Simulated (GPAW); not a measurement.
Records of electronic-structure calculations.

Dielectric function and optical constants of As. Symmetry: R-3m, No. 166, trigonal system. The conventional cell has a = 3.762 Å, b = 3.762 Å, c = 10.542 Å, α = 90.00°, β = 90.00°, γ = 120.00°. Nearest to As lie 3 As at 2.51 Å. The calculation used DFT, PBE, plane-wave PAW (GPAW data sets), scalar-relativistic, RPA, optical limit (and 2 further levels or steps) in GPAW 26.7.0, with response mesh 16×16×16, line width 0.2 eV, carrier damping 0.2 eV, local field cutoff 30 eV, cutoff 450 eV, RPA kernel in one of its runs. The main peak of the optical conductivity above 1 eV, first axis is 3.13 eV and the centre of weight of the strongest loss peak in the window, first axis is 19.0 eV. It took 3 runs, 6.3 min in all on 1 thread of Intel Xeon Platinum 8375C at 2.90GHz (Ice Lake), shared host (the runs of this entry). At this level (PBE, RPA) As is a metal; it reflects 58 % at 550 nm for E ∥ x. A polished face would reflect 52 % of daylight and look light grey (CIE x = 0.307, y = 0.323 under D65). The database entry behind the starting cell differs from later determinations by our own check (old inner coordinate). GPAW's carrier term has the form −ωp²/(ω + i·rate)², which damps like twice the rate and fails at low energy, so the curves leave the lowest energies out. The carriers' damping of 0.2 eV is typed, not computed; it shapes the response at the lowest energies.

```xyz
2
Lattice="1.8808 1.0859 3.5141 -1.8808 1.0859 3.5141 0.0000 -2.1718 3.5141" Properties=species:S:1:pos:R:3 pbc="T T T"
As    0.0000    0.0000    2.3825
As    0.0000    0.0000    8.1597
```

[Machine, clock and banner lines and Python warnings are left out of the logs.]

[Logs are printed without paths, hosts, clocks, repeated set-up lines and the standing remarks that a program may print on its own settings, such as how far it seeks lower states.]

[Hosts, paths, dates, database ids (printed as entryN), source tags and the programs' standing remarks are cut or masked in the printed files.]
